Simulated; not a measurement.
# MgIn2S4 (Fd-3m): converging the G0W0 gap, part 2 of 2

How do accuracy and time trade against each other in G0W0 on MgIn2S4 (Fd-3m)?

G0W0 on PBEsol, plane waves, PAW. Known limits of the many-body steps: not at the basis limit; no spin-orbit coupling; coarse k mesh.

So far. Step 2 (910 empty bands, screening to 120 eV): The gap on the mesh goes from 1.82 eV to 2.78 eV, a correction of +0.96 eV. Between the two edge states, bare exchange in place of the xc potential would open the gap by 6.81 eV, and correlation takes back 5.85 eV. Step 3 (1959 empty bands, screening to 200 eV): Against the run with 2×2×2 mesh, 910 empty bands, screening to 120 eV, hard PAW files, the gap moves by +0.06 eV.

### 4. 3600 empty bands, screening to 300 eV

Contents of input.yaml:

```yaml
crystal:
  lattice:
    - [0.0, 5.3435, 5.3435]
    - [5.3435, 0.0, 5.3435]
    - [5.3435, 5.3435, 0.0]
  atoms:
    - { symbol: Mg, position: [0.0, 0.0, 0.0] }
    - { symbol: Mg, position: [0.25, 0.25, 0.25] }
    - { symbol: In, position: [0.625, 0.625, 0.625] }
    - { symbol: In, position: [0.125, 0.625, 0.625] }
    - { symbol: In, position: [0.625, 0.625, 0.125] }
    - { symbol: In, position: [0.625, 0.125, 0.625] }
    - { symbol: S, position: [0.384, 0.384, 0.384] }
    - { symbol: S, position: [0.402, 0.866, 0.866] }
    - { symbol: S, position: [0.384, 0.384, 0.848] }
    - { symbol: S, position: [0.866, 0.402, 0.866] }
    - { symbol: S, position: [0.848, 0.384, 0.384] }
    - { symbol: S, position: [0.866, 0.866, 0.866] }
    - { symbol: S, position: [0.384, 0.848, 0.384] }
    - { symbol: S, position: [0.866, 0.866, 0.402] }
kpoints:
  mp_grid: { grid: [2, 2, 2] }
hamiltonian:
  xc: pbesol
  pseudopotentials: { kind: paw, source: dft }
scf:
  occupations: { method: fixed }
gw:
  n_empty_bands: 3600
  ecut_chi: 300
  qp_bands: [v2, c2]
  qp_kpoints: band_edges
  screening: { model: contour_deformation }
```

Started as:

```sh
$ dft run input.yaml --threads 3 --pin off --max-ram 64512MiB --backend cuda --events-out ev --progress --plain --runs-dir out --devices 1 --max-vram 24GiB  # rebuilt from the run's record
```

Numbers of over 12 decimals in the logs are rounded to 6 here.

The log of the run:

```text
GPUs: using 1 of 1 available (devices: 1).
[...]
GPU FFT provider: cuFFT
GPU libraries: cuBLAS 13.8.2, cuFFT 12.4.0, cuSOLVER 12.3.4
Crystal: 14 atoms, lattice volume = 305.146 Å³
Basis set: ecut = 710 eV, 13323 PW (Γ)
Bands: 92, of which v1, the nominal top of the filled ones, is band 76 counted from 1 (75 counted from 0)
Symmetry: 48 space group operations
[...]
k-points: 3 of 8
[...]
1    77      9.9545    -9.6098    -4.2371   -14.1104  0.7801    10.2189    10.2181  root
     1    78      9.9545    -9.6098    -4.2371   -14.1104  0.7801    10.2189    10.2181  root
     2    75      6.7076   -18.6960     1.9291   -15.8975  0.7486     5.8244     5.8383  root
     2    76      6.7076   -18.6960     1.9291   -15.8975  0.7486     5.8244     5.8383  root
     2    77     10.2861    -9.9262    -4.3518   -14.5486  0.7773    10.5574    10.5567  root
     2    78     10.2861    -9.9262    -4.3518   -14.5486  0.7773    10.5574    10.5567  root
[key lines of the parts left out:]
SCF converged after 9 iterations
Free energy (F): -46493.353962 eV
Fermi energy:    6.841746 eV
```

The job ended after 79 s (1 × NVIDIA H100 80GB HBM3 (shared by 3 runs) with 3 threads of AMD EPYC 7R13 (Zen 3), shared host; peak memory 9.8 GiB; 1.9 min of CPU time).

Numbers from this step:

```
bands summed                                 : 3676
RPA ε∞ on this mesh (eigenvalues)            : 7.486, 7.486, 7.486
plane waves in the screening matrix          : 3647
G0W0 gap on the mesh                         : 2.874 eV
k of the valence top                         : 0, 0, 0
k of the conduction bottom                   : 0, 0, 0
starting gap on the mesh                     : 1.821 eV
least direct G0W0 gap on the computed points : 2.874 eV
```

Against the run with 2×2×2 mesh, 1959 empty bands, screening to 200 eV, hard PAW files, the gap moves by +0.03 eV.

### 5. Changing the k mesh: 4×4×4 mesh, 910 empty bands, screening to 120 eV, hard PAW files

A second mesh at equal bands and cutoff isolates the sampling error. Bands and cutoff differ from the step before, so it is read against an earlier run that matches them.

Edit input.yaml of step 4 so:

```diff
@@ -21,3 +21,3 @@
 kpoints:
-  mp_grid: { grid: [2, 2, 2] }
+  mp_grid: { grid: [4, 4, 4] }
 hamiltonian:
@@ -28,4 +28,4 @@
 gw:
-  n_empty_bands: 3600
-  ecut_chi: 300
+  n_empty_bands: 910
+  ecut_chi: 120
   qp_bands: [v2, c2]
```

The log of the run:

```text
GPUs: using 1 of 1 available (devices: 1).
[...]
GPU FFT provider: cuFFT
GPU libraries: cuBLAS 13.8.2, cuFFT 12.4.0, cuSOLVER 12.3.4
Crystal: 14 atoms, lattice volume = 305.146 Å³
Basis set: ecut = 710 eV, 13323 PW (Γ)
Bands: 92, of which v1, the nominal top of the filled ones, is band 76 counted from 1 (75 counted from 0)
Symmetry: 48 space group operations
[...]
k-points: 8 of 64
[...]
1    78      9.2130    -8.7481    -3.6419   -12.7997  0.7949     9.6242     9.6226  root
[...]
7    75      6.5163   -18.3883     2.0623   -15.6704  0.7538     5.8541     5.8608  root
     7    76      6.5163   -18.3883     2.0623   -15.6704  0.7538     5.8541     5.8608  root
     7    77     10.4695   -10.2842    -4.0617   -14.8932  0.7775    11.0207    11.0168  root
     7    78     10.4695   -10.2842    -4.0617   -14.8932  0.7775    11.0207    11.0168  root
[key lines of the parts left out:]
SCF converged after 9 iterations
Free energy (F): -46493.708313 eV
Fermi energy:    6.811631 eV
```

Elapsed: 1.9 min, on 1 × NVIDIA H100 80GB HBM3 (shared by 3 runs) with 3 threads; peak memory 4.8 GiB.

Numbers from this step:

```
bands summed                                 : 986
RPA ε∞ on this mesh (eigenvalues)            : 5.987, 5.987, 5.987
plane waves in the screening matrix          : 941
G0W0 gap on the mesh                         : 2.851 eV
k of the valence top                         : 0, 0, 0
k of the conduction bottom                   : 0, 0, 0
starting gap on the mesh                     : 1.840 eV
least direct G0W0 gap on the computed points : 2.851 eV
```

Against the run with 2×2×2 mesh, 910 empty bands, screening to 120 eV, hard PAW files, the gap moves by +0.07 eV.

### 6. The runs together

Times are wall times on 1 × NVIDIA H100 80GB HBM3 (shared by 3 runs) with 3 threads of AMD EPYC 7R13 (Zen 3), shared host, good to a factor of about two.

```csv
mesh,files,frequency,bands summed,cutoff (eV),start (eV),G0W0 (eV),time,host memory (GiB)
2×2×2,hard PAW,contour deformation,986,120,1.821,2.785,18 s,2.6
2×2×2,hard PAW,contour deformation,2035,200,1.821,2.846,34 s,4.6
2×2×2,hard PAW,contour deformation,3676,300,1.821,2.874,79 s,9.8
4×4×4,hard PAW,contour deformation,986,120,1.840,2.851,1.9 min,4.8
```

How the two edges are built up, in eV (the quasiparticle level is the starting level plus Σx plus Σc less Vxc):

```csv
run,edge,start,Σx,Σc,Vxc,Z,QP
986 bands,valence top,6.84,-18.93,2.18,-16.12,0.75,6.21
986 bands,conduction bottom,8.66,-8.15,-3.67,-12.15,0.79,9.00
2035 bands,valence top,6.84,-18.93,2.01,-16.12,0.75,6.04
2035 bands,conduction bottom,8.66,-8.15,-3.78,-12.15,0.79,8.88
3676 bands,valence top,6.84,-18.93,1.93,-16.12,0.75,5.96
3676 bands,conduction bottom,8.66,-8.15,-3.83,-12.15,0.79,8.84
```

### 7. Outcome

- 986 bands, 120 eV: 2.785 eV
- 2035 bands, 200 eV: 2.846 eV
- 3676 bands, 300 eV: 2.874 eV
- estimated limit in bands and cutoff: 2.91 eV
- mesh and start: 2×2×2, PBEsol

**Reading.** A line in one over the bands through the two highest rungs gives 2.91 eV, +0.03 eV from the top rung; the pair below gives 2.90 eV, in fair agreement. The rungs stand 0.12 eV (986 bands), 0.06 eV (2035 bands) and 0.03 eV (3676 bands) from it. From 986 to 3676 bands the gap moves by +0.09 eV while the time grows 4.5-fold. Σc changes by −0.25 eV at the valence top and −0.16 eV at the conduction bottom, so the levels themselves move more than the gap between them. On the 4×4×4 mesh in place of 2×2×2 the gap differs by +0.07 eV, of which +0.02 eV is already in the start. The cheapest rung within 0.1 eV of this estimate is that with 2035 bands (34 s). Gaps are over the mesh's points; an edge off the mesh would be missed. The 2×2×2 mesh is coarse for this cell (its supercell is 15 Å along the shortest edge). The RPA ε∞ on it, from the PBEsol start, is 7.49; such meshes misread the long-range screening, most where the gap is narrow. The many-body steps are scalar-relativistic: spin-orbit coupling is not in them.

[Paths, hosts, dates, memory and timing lines, banners, echoed tables and standing remarks are left out of the program output.]

[Logs are printed without paths, hosts, clocks, repeated set-up lines and the standing remarks that a program may print on its own settings, such as how far it seeks lower states.]

[Runs of the session that timed out or met a known fault of the program may be left out.]

[Cells called generated may have been cut or substituted from an entry of the Crystallography Open Database or the Materials Project.]

[Hosts, paths, dates, database ids (printed as entryN), source tags and the programs' standing remarks are cut or masked in the printed files.]
